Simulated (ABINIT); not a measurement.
# Li2O (Fm-3m): a self-consistent loop beyond G0W0, cycle by cycle, part 2 of 3

How far does self-consistency move the gap of Li2O (Fm-3m)?

ABINIT 10.8.3; LDA and many-body steps on it, plane waves. Known limits of the many-body steps: not at the basis limit; coarse k mesh.

So far. Step 5 (evGW0, cycle 1): Against G0W0 in ABINIT (4×4×4 mesh, 35 bands, screening to 130.6 eV, Godby-Needs plasmon pole), the gap moves by +0.506 eV. This first cycle still uses the starting levels; it takes the full correction, at all points of the mesh, and its linearised value is 7.263 eV. Step 6 (evGW0, cycle 2): Against the cycle before, the gap moves by −0.085 eV.

## 7. evGW0, cycle 3

Level of this step: evGW0 on LDA, plane waves, norm-conserving pseudopotentials (ABINIT).

The input, run.abi:

```
acell 3*1.0 Angstrom
rprim 
  -0.000000000000 2.305000000000 2.305000000000
  2.305000000000 0.000000000000 2.305000000000
  2.305000000000 2.305000000000 -0.000000000000
ntypat 2
znucl 3 8
natom 3
typat 1 1 2
xred 
  0.250000000000 0.250000000000 0.250000000000
  0.750000000000 0.750000000000 0.750000000000
  0.000000000000 0.000000000000 0.000000000000
pp_dirpath "pseudos"
pseudos "Li.upf, O.upf"
ecut 36
ngkpt 4 4 4
nshiftk 1
shiftk 0 0 0
kptopt 1
chksymbreak 0
istwfk *1
occopt 1
irdwfk 1
optdriver 4
nband 35
gwcalctyp 10
ecutsigx 36
symsigma 1
nkptgw 8
kptgw 
  0.0000000000 0.0000000000 0.0000000000
  0.2500000000 0.0000000000 0.0000000000
  0.5000000000 0.0000000000 0.0000000000
  0.2500000000 0.2500000000 0.0000000000
  0.5000000000 0.2500000000 0.0000000000
  -0.2500000000 0.2500000000 0.0000000000
  0.5000000000 0.5000000000 0.0000000000
  -0.2500000000 0.5000000000 0.2500000000
bdgw 
  1 10
  1 10
  1 10
  1 10
  1 10
  1 10
  1 10
  1 10
ecuteps 4.8
irdscr 1
ppmodel 1
irdqps 1
indata_prefix "in"
outdata_prefix "out"
tmpdata_prefix "tmp"
```

Run with:

```
> OMP_NUM_THREADS=1 mpirun -n 4 abinit run.abi > log
```

What it wrote:

```text
.Version 10.8.3 of ABINIT. v10.8.2 released Aug 2026.

 Symmetries : space group Fm -3 m (#225); Bravais cF (face-center cubic)
[... echo of the input left out ...]
== DATASET  1 ==================================================================
-   mpi_nproc: 4, omp_nthreads: 1 (-1 if OMP is not activated)

--- !DatasetInfo
iteration_state: {dtset: 1, }
dimensions: {natom: 3, nkpt: 8, mband: 35, nsppol: 1, nspinor: 1, nspden: 1, mpw: 1724, }
cutoff_energies: {ecut:  36.0, pawecutdg:  -1.0, }
[...]
.  kptgw no:  3; Maximum DeltaE = (  -0.738  -0.161) for band index:  3
[...]
.  kptgw no:  7; Maximum DeltaE = (  -0.152  -0.199) for band index:  3
.  kptgw no:  8; Maximum DeltaE = (   0.015  -0.132) for band index:  3

== END DATASET(S) ==============================================================
================================================================================

 -outvars: echo values of variables after computation  --------
           etotal      0.0000000000E+00
            nband          35
             nkpt           8
          spgroup         225
 [... the other variables as echoed above ...]

 Calculation completed.
```

Wall time 9.4 s (4 MPI ranks of Arm Neoverse V1, shared host); peak memory 0.62 GiB.

Numbers from this step:

| Item | Value |
| --- | --- |
| quasiparticle gap on the mesh | 7.675 eV |
| gap of the density functional on the mesh | 4.840 eV |
| k of the valence top | 0, 0, 0 |
| k of the conduction bottom | 0.5, 0.5, 0 |
| least direct quasiparticle gap on the computed points | 8.127 eV |

Against the cycle before, the gap moves by −0.009 eV.

## 8. Screening, 4×4×4 mesh, 35 bands, screening to 130.6 eV

This step: RPA screening on LDA, plane waves, norm-conserving pseudopotentials.

The input, run.abi:

```
acell 3*1.0 Angstrom
rprim 
  -0.000000000000 2.305000000000 2.305000000000
  2.305000000000 0.000000000000 2.305000000000
  2.305000000000 2.305000000000 -0.000000000000
ntypat 2
znucl 3 8
natom 3
typat 1 1 2
xred 
  0.250000000000 0.250000000000 0.250000000000
  0.750000000000 0.750000000000 0.750000000000
  0.000000000000 0.000000000000 0.000000000000
pp_dirpath "pseudos"
pseudos "Li.upf, O.upf"
ecut 36
ngkpt 4 4 4
nshiftk 1
shiftk 0 0 0
kptopt 1
chksymbreak 0
istwfk *1
occopt 1
irdwfk 1
optdriver 3
nband 35
ecuteps 4.8
inclvkb 2
awtr 1
symchi 1
gwcalctyp 10
mbpt_sciss 3.198 eV
nqptdm 1
qptdm 
  0 0 0
indata_prefix "in"
outdata_prefix "out"
tmpdata_prefix "tmp"
```

What it wrote:

```text
.Version 10.8.3 of ABINIT. v10.8.2 released Aug 2026.

 Symmetries : space group Fm -3 m (#225); Bravais cF (face-center cubic)
[... echo of the input left out ...]
== DATASET  1 ==================================================================
-   mpi_nproc: 4, omp_nthreads: 1 (-1 if OMP is not activated)

--- !DatasetInfo
iteration_state: {dtset: 1, }
dimensions: {natom: 3, nkpt: 8, mband: 35, nsppol: 1, nspinor: 1, nspden: 1, mpw: 1724, }
cutoff_energies: {ecut:  36.0, pawecutdg:  -1.0, }
electrons: {nelect:   1.20000000E+01, charge:   0.00000000E+00, occopt:   1.00000000E+00, tsmear:   1.00000000E-02, }

 SCREENING: Calculation of the susceptibility and dielectric matrices

 Based on a program developped by R.W. Godby, V. Olevano, G. Onida, and L. Reining.
 Incorporated in ABINIT by V. Olevano, G.-M. Rignanese, and M. Torrent.
.Using double precision arithmetic ; gwpc =  8

[... cell and pseudopotentials left out ...]
--------------------------------------------------------------------------------

 ==== K-mesh for the wavefunctions ====
 Number of points in the irreducible wedge :     8
[... list of points left out ...]
 Together with 48 symmetry operations and time-reversal symmetry
 yields    64 points in the full Brillouin Zone.

 ==== Q-mesh for the screening function ====
 Number of points in the irreducible wedge :     8
[... list of points left out ...]
 Together with 48 symmetry operations and time-reversal symmetry
 yields    64 points in the full Brillouin Zone.

 setmesh: FFT mesh size selected  =    24x   24x   24
          total number of points  =        13824

 vcoul_init : cutoff-mode = AUXILIARY_FUNCTION
 q-points for optical limit:   1
     1)      0.000010    0.000020    0.000030

 Dielectric matrix will be calculated only for some
 selected q points provided by the user through the input variables
 nqptdm and qptdm

- screening: taking advantage of time-reversal symmetry
- Maximum band index for partially occupied states nbvw = 6
- Remaining bands to be divided among processors   nbcw = 29
- Number of bands treated by each node ~7

 rdqps: reading QP wavefunctions of the previous step
        looking for file in_QPS
 file not found, 1st iteration initialized with KS eigenelements

 screening : performing a first self-consistency
 update of the energies in W by a scissor operator
 applying a scissor operator of [eV] :   3.198

 Number of electrons calculated from density =   12.0000; Expected =   12.0000
 average of density, n =  0.072601
 r_s =    1.4870
 omega_plasma =   25.9912 [eV]

 calculating chi0 at frequencies [eV] :
  1    0.000000E+00    0.000000E+00
  2    0.000000E+00    2.599121E+01

--------------------------------------------------------------------------------
  q-point number  1        q = ( 0.000000, 0.000000, 0.000000) [r.l.u.]
--------------------------------------------------------------------------------
[... chi0 elements left out ...]
 For q-point:  0.000010 0.000020 0.000030
  dielectric constant =   2.4078
  dielectric constant without local fields =   2.5690

  Average fulfillment of the sum rule on Im[epsilon] for q-point    1 :     53.32  [%]
[... wings left out ...]
== END DATASET(S) ==============================================================
================================================================================

 -outvars: echo values of variables after computation  --------
           etotal      0.0000000000E+00
            nband          35
             nkpt           8
          spgroup         225
 [... the other variables as echoed above ...]

 Calculation completed.
```

Elapsed: 2.1 s, on 4 MPI ranks; peak memory 0.1 GiB; 8.2 s of CPU time.

This step gave:

* ε∞ with local fields, on this mesh, along the program's q direction: 2.408
* the same without local fields: 2.569
* plasma frequency: 25.99 eV
* plane waves in the screening matrix: 65

This screening uses the functional's bands under a rigid shift, the mean opening of the cycle before.

## 9. Screening, 4×4×4 mesh, 35 bands, screening to 130.6 eV

This step: RPA screening on LDA from quasiparticle energies, plane waves, norm-conserving pseudopotentials.

Changes to run.abi since step 8:

```diff
@@ -30,7 +30,13 @@
 symchi 1
+irdqps 1
 gwcalctyp 10
-mbpt_sciss 3.198 eV
-nqptdm 1
+nqptdm 7
 qptdm 
-  0 0 0
+  0.2500000000 0.0000000000 0.0000000000
+  0.5000000000 0.0000000000 0.0000000000
+  0.2500000000 0.2500000000 0.0000000000
+  0.5000000000 0.2500000000 0.0000000000
+  -0.2500000000 0.2500000000 0.0000000000
+  0.5000000000 0.5000000000 0.0000000000
+  -0.2500000000 0.5000000000 0.2500000000
 indata_prefix "in"
```

The input, mrgscr.stdin:

```
2
merged
q0_SCR
out_SCR
1
```

Run with:

```
> OMP_NUM_THREADS=1 mpirun -n 4 abinit run.abi > log; mrgscr < mrgscr.stdin
```

What it wrote:

```text
.Version 10.8.3 of ABINIT. v10.8.2 released Aug 2026.

 Symmetries : space group Fm -3 m (#225); Bravais cF (face-center cubic)
[... echo of the input left out ...]
== DATASET  1 ==================================================================
-   mpi_nproc: 4, omp_nthreads: 1 (-1 if OMP is not activated)

--- !DatasetInfo
iteration_state: {dtset: 1, }
dimensions: {natom: 3, nkpt: 8, mband: 35, nsppol: 1, nspinor: 1, nspden: 1, mpw: 1724, }
cutoff_energies: {ecut:  36.0, pawecutdg:  -1.0, }
[...]
q-point number  1        q = ( 0.250000, 0.000000, 0.000000) [r.l.u.]
--------------------------------------------------------------------------------
[... chi0 elements left out ...]
  Average fulfillment of the sum rule on Im[epsilon] for q-point    2 :     78.31  [%]

--------------------------------------------------------------------------------
  q-point number  2        q = ( 0.500000, 0.000000, 0.000000) [r.l.u.]
--------------------------------------------------------------------------------
[... chi0 elements left out ...]
  Average fulfillment of the sum rule on Im[epsilon] for q-point    3 :     69.00  [%]

 [... 5 further q-points ...]
```

Elapsed: 3.7 s, on 4 MPI ranks; peak memory 0.36 GiB.

This step gave:

```yaml
plasma_frequency: 25.99 eV
plane_waves_in_the_screening_matrix: 65
```

This screening reads the quasiparticle levels of the cycle before.

## 10. evGW, cycle 1

This step: evGW on LDA, plane waves, norm-conserving pseudopotentials.

Changes to run.abi since step 9:

```diff
@@ -24,12 +24,10 @@
 irdwfk 1
-optdriver 3
+optdriver 4
 nband 35
-ecuteps 4.8
-inclvkb 2
-awtr 1
-symchi 1
-irdqps 1
 gwcalctyp 10
-nqptdm 7
-qptdm 
+ecutsigx 36
+symsigma 1
+nkptgw 8
+kptgw 
+  0.0000000000 0.0000000000 0.0000000000
   0.2500000000 0.0000000000 0.0000000000
@@ -41,2 +39,15 @@
   -0.2500000000 0.5000000000 0.2500000000
+bdgw 
+  1 10
+  1 10
+  1 10
+  1 10
+  1 10
+  1 10
+  1 10
+  1 10
+ecuteps 4.8
+irdscr 1
+ppmodel 1
+irdqps 1
 indata_prefix "in"
```

Run with:

```
> OMP_NUM_THREADS=1 mpirun -n 4 abinit run.abi > log
```

What it wrote:

```text
.Version 10.8.3 of ABINIT. v10.8.2 released Aug 2026.

 Symmetries : space group Fm -3 m (#225); Bravais cF (face-center cubic)
[... echo of the input left out ...]
== DATASET  1 ==================================================================
-   mpi_nproc: 4, omp_nthreads: 1 (-1 if OMP is not activated)

--- !DatasetInfo
iteration_state: {dtset: 1, }
dimensions: {natom: 3, nkpt: 8, mband: 35, nsppol: 1, nspinor: 1, nspden: 1, mpw: 1724, }
cutoff_energies: {ecut:  36.0, pawecutdg:  -1.0, }
[...]
.  kptgw no:  3; Maximum DeltaE = (  -0.383   0.000) for band index:  4
[...]
.  kptgw no:  7; Maximum DeltaE = (  -1.138  -0.091) for band index:  3
.  kptgw no:  8; Maximum DeltaE = (  -0.997  -0.082) for band index:  3

== END DATASET(S) ==============================================================
================================================================================

 -outvars: echo values of variables after computation  --------
           etotal      0.0000000000E+00
            nband          35
             nkpt           8
          spgroup         225
 [... the other variables as echoed above ...]

 Calculation completed.
```

Elapsed: 9.4 s, on 4 MPI ranks; peak memory 0.62 GiB.

This step gave:

```yaml
quasiparticle_gap_on_the_mesh: 8.39 eV
gap_of_the_density_functional_on_the_mesh: 4.840 eV
k_of_the_valence_top: 0, 0, 0
k_of_the_conduction_bottom: 0.5, 0.5, 0
least_direct_quasiparticle_gap_on_the_computed_points: 8.855 eV
```

Against G0W0 in ABINIT (4×4×4 mesh, 35 bands, screening to 130.6 eV, Godby-Needs plasmon pole), the gap moves by +1.127 eV.

## 11. Screening, 4×4×4 mesh, 35 bands, screening to 130.6 eV

This step: RPA screening on LDA, plane waves, norm-conserving pseudopotentials.

The input, run.abi:

```
acell 3*1.0 Angstrom
rprim 
  -0.000000000000 2.305000000000 2.305000000000
  2.305000000000 0.000000000000 2.305000000000
  2.305000000000 2.305000000000 -0.000000000000
ntypat 2
znucl 3 8
natom 3
typat 1 1 2
xred 
  0.250000000000 0.250000000000 0.250000000000
  0.750000000000 0.750000000000 0.750000000000
  0.000000000000 0.000000000000 0.000000000000
pp_dirpath "pseudos"
pseudos "Li.upf, O.upf"
ecut 36
ngkpt 4 4 4
nshiftk 1
shiftk 0 0 0
kptopt 1
chksymbreak 0
istwfk *1
occopt 1
irdwfk 1
optdriver 3
nband 35
ecuteps 4.8
inclvkb 2
awtr 1
symchi 1
gwcalctyp 10
mbpt_sciss 3.953 eV
nqptdm 1
qptdm 
  0 0 0
indata_prefix "in"
outdata_prefix "out"
tmpdata_prefix "tmp"
```

What it wrote:

```text
.Version 10.8.3 of ABINIT. v10.8.2 released Aug 2026.

 Symmetries : space group Fm -3 m (#225); Bravais cF (face-center cubic)
[... echo of the input left out ...]
== DATASET  1 ==================================================================
-   mpi_nproc: 4, omp_nthreads: 1 (-1 if OMP is not activated)

--- !DatasetInfo
iteration_state: {dtset: 1, }
dimensions: {natom: 3, nkpt: 8, mband: 35, nsppol: 1, nspinor: 1, nspden: 1, mpw: 1724, }
cutoff_energies: {ecut:  36.0, pawecutdg:  -1.0, }
[...]
[... chi0 elements left out ...]
 For q-point:  0.000010 0.000020 0.000030
  dielectric constant =   2.3382
  dielectric constant without local fields =   2.4868

  Average fulfillment of the sum rule on Im[epsilon] for q-point    1 :     54.28  [%]
[... wings left out ...]
== END DATASET(S) ==============================================================
================================================================================

 -outvars: echo values of variables after computation  --------
           etotal      0.0000000000E+00
            nband          35
             nkpt           8
          spgroup         225
 [... the other variables as echoed above ...]

 Calculation completed.
```

Run time: 2.1 s. Hardware: 4 MPI ranks; peak memory 0.1 GiB.

Numbers from this step:

```yaml
eps_infinity_with_local_fields_on_this_mesh_along_the_program_s_q_direction: 2.338
the_same_without_local_fields: 2.487
plasma_frequency: 25.99 eV
plane_waves_in_the_screening_matrix: 65
```

This screening uses the functional's bands under a rigid shift, the mean opening of the cycle before.

## 12. Screening, 4×4×4 mesh, 35 bands, screening to 130.6 eV

This step: RPA screening on LDA from quasiparticle energies, plane waves, norm-conserving pseudopotentials.

Changes to run.abi since step 11:

```diff
@@ -30,7 +30,13 @@
 symchi 1
+irdqps 1
 gwcalctyp 10
-mbpt_sciss 3.953 eV
-nqptdm 1
+nqptdm 7
 qptdm 
-  0 0 0
+  0.2500000000 0.0000000000 0.0000000000
+  0.5000000000 0.0000000000 0.0000000000
+  0.2500000000 0.2500000000 0.0000000000
+  0.5000000000 0.2500000000 0.0000000000
+  -0.2500000000 0.2500000000 0.0000000000
+  0.5000000000 0.5000000000 0.0000000000
+  -0.2500000000 0.5000000000 0.2500000000
 indata_prefix "in"
```

mrgscr.stdin is that of step 9.

Run with:

```
> OMP_NUM_THREADS=1 mpirun -n 4 abinit run.abi > log; mrgscr < mrgscr.stdin
```

What it wrote:

```text
.Version 10.8.3 of ABINIT. v10.8.2 released Aug 2026.

 Symmetries : space group Fm -3 m (#225); Bravais cF (face-center cubic)
[... echo of the input left out ...]
== DATASET  1 ==================================================================
-   mpi_nproc: 4, omp_nthreads: 1 (-1 if OMP is not activated)

--- !DatasetInfo
iteration_state: {dtset: 1, }
dimensions: {natom: 3, nkpt: 8, mband: 35, nsppol: 1, nspinor: 1, nspden: 1, mpw: 1724, }
cutoff_energies: {ecut:  36.0, pawecutdg:  -1.0, }
[...]
q-point number  1        q = ( 0.250000, 0.000000, 0.000000) [r.l.u.]
--------------------------------------------------------------------------------
[... chi0 elements left out ...]
  Average fulfillment of the sum rule on Im[epsilon] for q-point    2 :     80.21  [%]

--------------------------------------------------------------------------------
  q-point number  2        q = ( 0.500000, 0.000000, 0.000000) [r.l.u.]
--------------------------------------------------------------------------------
[... chi0 elements left out ...]
  Average fulfillment of the sum rule on Im[epsilon] for q-point    3 :     70.37  [%]

 [... 5 further q-points ...]
```

It took 3.7 s on 4 MPI ranks; peak memory 0.36 GiB; 15 s of CPU time.

Numbers from this step:

| Property | Result |
| --- | --- |
| plasma frequency | 25.99 eV |
| plane waves in the screening matrix | 65 |

This screening reads the quasiparticle levels of the cycle before.

## 13. evGW, cycle 2

This step: evGW on LDA, plane waves, norm-conserving pseudopotentials.

Changes to run.abi since step 12:

```diff
@@ -24,12 +24,10 @@
 irdwfk 1
-optdriver 3
+optdriver 4
 nband 35
-ecuteps 4.8
-inclvkb 2
-awtr 1
-symchi 1
-irdqps 1
 gwcalctyp 10
-nqptdm 7
-qptdm 
+ecutsigx 36
+symsigma 1
+nkptgw 8
+kptgw 
+  0.0000000000 0.0000000000 0.0000000000
   0.2500000000 0.0000000000 0.0000000000
@@ -41,2 +39,15 @@
   -0.2500000000 0.5000000000 0.2500000000
+bdgw 
+  1 10
+  1 10
+  1 10
+  1 10
+  1 10
+  1 10
+  1 10
+  1 10
+ecuteps 4.8
+irdscr 1
+ppmodel 1
+irdqps 1
 indata_prefix "in"
```

Run with:

```
> OMP_NUM_THREADS=1 mpirun -n 4 abinit run.abi > log
```

What it wrote:

```text
.Version 10.8.3 of ABINIT. v10.8.2 released Aug 2026.

 Symmetries : space group Fm -3 m (#225); Bravais cF (face-center cubic)
[... echo of the input left out ...]
== DATASET  1 ==================================================================
-   mpi_nproc: 4, omp_nthreads: 1 (-1 if OMP is not activated)

--- !DatasetInfo
iteration_state: {dtset: 1, }
dimensions: {natom: 3, nkpt: 8, mband: 35, nsppol: 1, nspinor: 1, nspden: 1, mpw: 1724, }
cutoff_energies: {ecut:  36.0, pawecutdg:  -1.0, }
[...]
.  kptgw no:  3; Maximum DeltaE = (  -0.312  -0.057) for band index:  3
[...]
.  kptgw no:  7; Maximum DeltaE = (  -0.227  -0.017) for band index:  1
.  kptgw no:  8; Maximum DeltaE = (  -0.083  -0.086) for band index:  3

== END DATASET(S) ==============================================================
================================================================================

 -outvars: echo values of variables after computation  --------
           etotal      0.0000000000E+00
            nband          35
             nkpt           8
          spgroup         225
 [... the other variables as echoed above ...]

 Calculation completed.
```

Run time: 9.3 s. Hardware: 4 MPI ranks; peak memory 0.62 GiB.

Numbers from this step:

```yaml
quasiparticle_gap_on_the_mesh: 8.512 eV
gap_of_the_density_functional_on_the_mesh: 4.840 eV
k_of_the_valence_top: 0, 0, 0
k_of_the_conduction_bottom: 0.5, 0.5, 0
least_direct_quasiparticle_gap_on_the_computed_points: 8.974 eV
```

Against the cycle before, the gap moves by +0.122 eV.

## 14. Screening, 4×4×4 mesh, 35 bands, screening to 130.6 eV

This step: RPA screening on LDA, plane waves, norm-conserving pseudopotentials.

The input, run.abi:

```
acell 3*1.0 Angstrom
rprim 
  -0.000000000000 2.305000000000 2.305000000000
  2.305000000000 0.000000000000 2.305000000000
  2.305000000000 2.305000000000 -0.000000000000
ntypat 2
znucl 3 8
natom 3
typat 1 1 2
xred 
  0.250000000000 0.250000000000 0.250000000000
  0.750000000000 0.750000000000 0.750000000000
  0.000000000000 0.000000000000 0.000000000000
pp_dirpath "pseudos"
pseudos "Li.upf, O.upf"
ecut 36
ngkpt 4 4 4
nshiftk 1
shiftk 0 0 0
kptopt 1
chksymbreak 0
istwfk *1
occopt 1
irdwfk 1
optdriver 3
nband 35
ecuteps 4.8
inclvkb 2
awtr 1
symchi 1
gwcalctyp 10
mbpt_sciss 4.075 eV
nqptdm 1
qptdm 
  0 0 0
indata_prefix "in"
outdata_prefix "out"
tmpdata_prefix "tmp"
```

What it wrote:

```text
.Version 10.8.3 of ABINIT. v10.8.2 released Aug 2026.

 Symmetries : space group Fm -3 m (#225); Bravais cF (face-center cubic)
[... echo of the input left out ...]
== DATASET  1 ==================================================================
-   mpi_nproc: 4, omp_nthreads: 1 (-1 if OMP is not activated)

--- !DatasetInfo
iteration_state: {dtset: 1, }
dimensions: {natom: 3, nkpt: 8, mband: 35, nsppol: 1, nspinor: 1, nspden: 1, mpw: 1724, }
cutoff_energies: {ecut:  36.0, pawecutdg:  -1.0, }
[...]
[... chi0 elements left out ...]
 For q-point:  0.000010 0.000020 0.000030
  dielectric constant =   2.3276
  dielectric constant without local fields =   2.4744

  Average fulfillment of the sum rule on Im[epsilon] for q-point    1 :     54.43  [%]
[... wings left out ...]
== END DATASET(S) ==============================================================
================================================================================

 -outvars: echo values of variables after computation  --------
           etotal      0.0000000000E+00
            nband          35
             nkpt           8
          spgroup         225
 [... the other variables as echoed above ...]

 Calculation completed.
```

Wall time 2.1 s (4 MPI ranks); peak memory 0.1 GiB.

This step gave:

| Quantity | Value |
| --- | --- |
| ε∞ with local fields, on this mesh, along the program's q direction | 2.328 |
| the same without local fields | 2.474 |
| plasma frequency | 25.99 eV |
| plane waves in the screening matrix | 65 |

This screening uses the functional's bands under a rigid shift, the mean opening of the cycle before.

(Part 2 of 3 ends here.)

[Paths, hosts, dates, memory and timing lines, banners, echoed tables and standing remarks are left out of the program output.]

[Logs are printed without paths, hosts, clocks, repeated set-up lines and the standing remarks that a program may print on its own settings, such as how far it seeks lower states.]

[Runs of the session that timed out or met a known fault of the program may be left out.]

[Hosts, paths, dates, database ids (printed as entryN), source tags and the programs' standing remarks are cut or masked in the printed files.]

[G0W0 gaps are taken among the corrected bands and points alone; a level outside them can change the order at an edge.]

[Where the unnamed code stands beside ABINIT at settings called matched, ABINIT's density can come from a denser mesh and the files from another edition; pairs whose starting gaps differed by over 0.03 eV were left out, so agreement reads better than it is.]
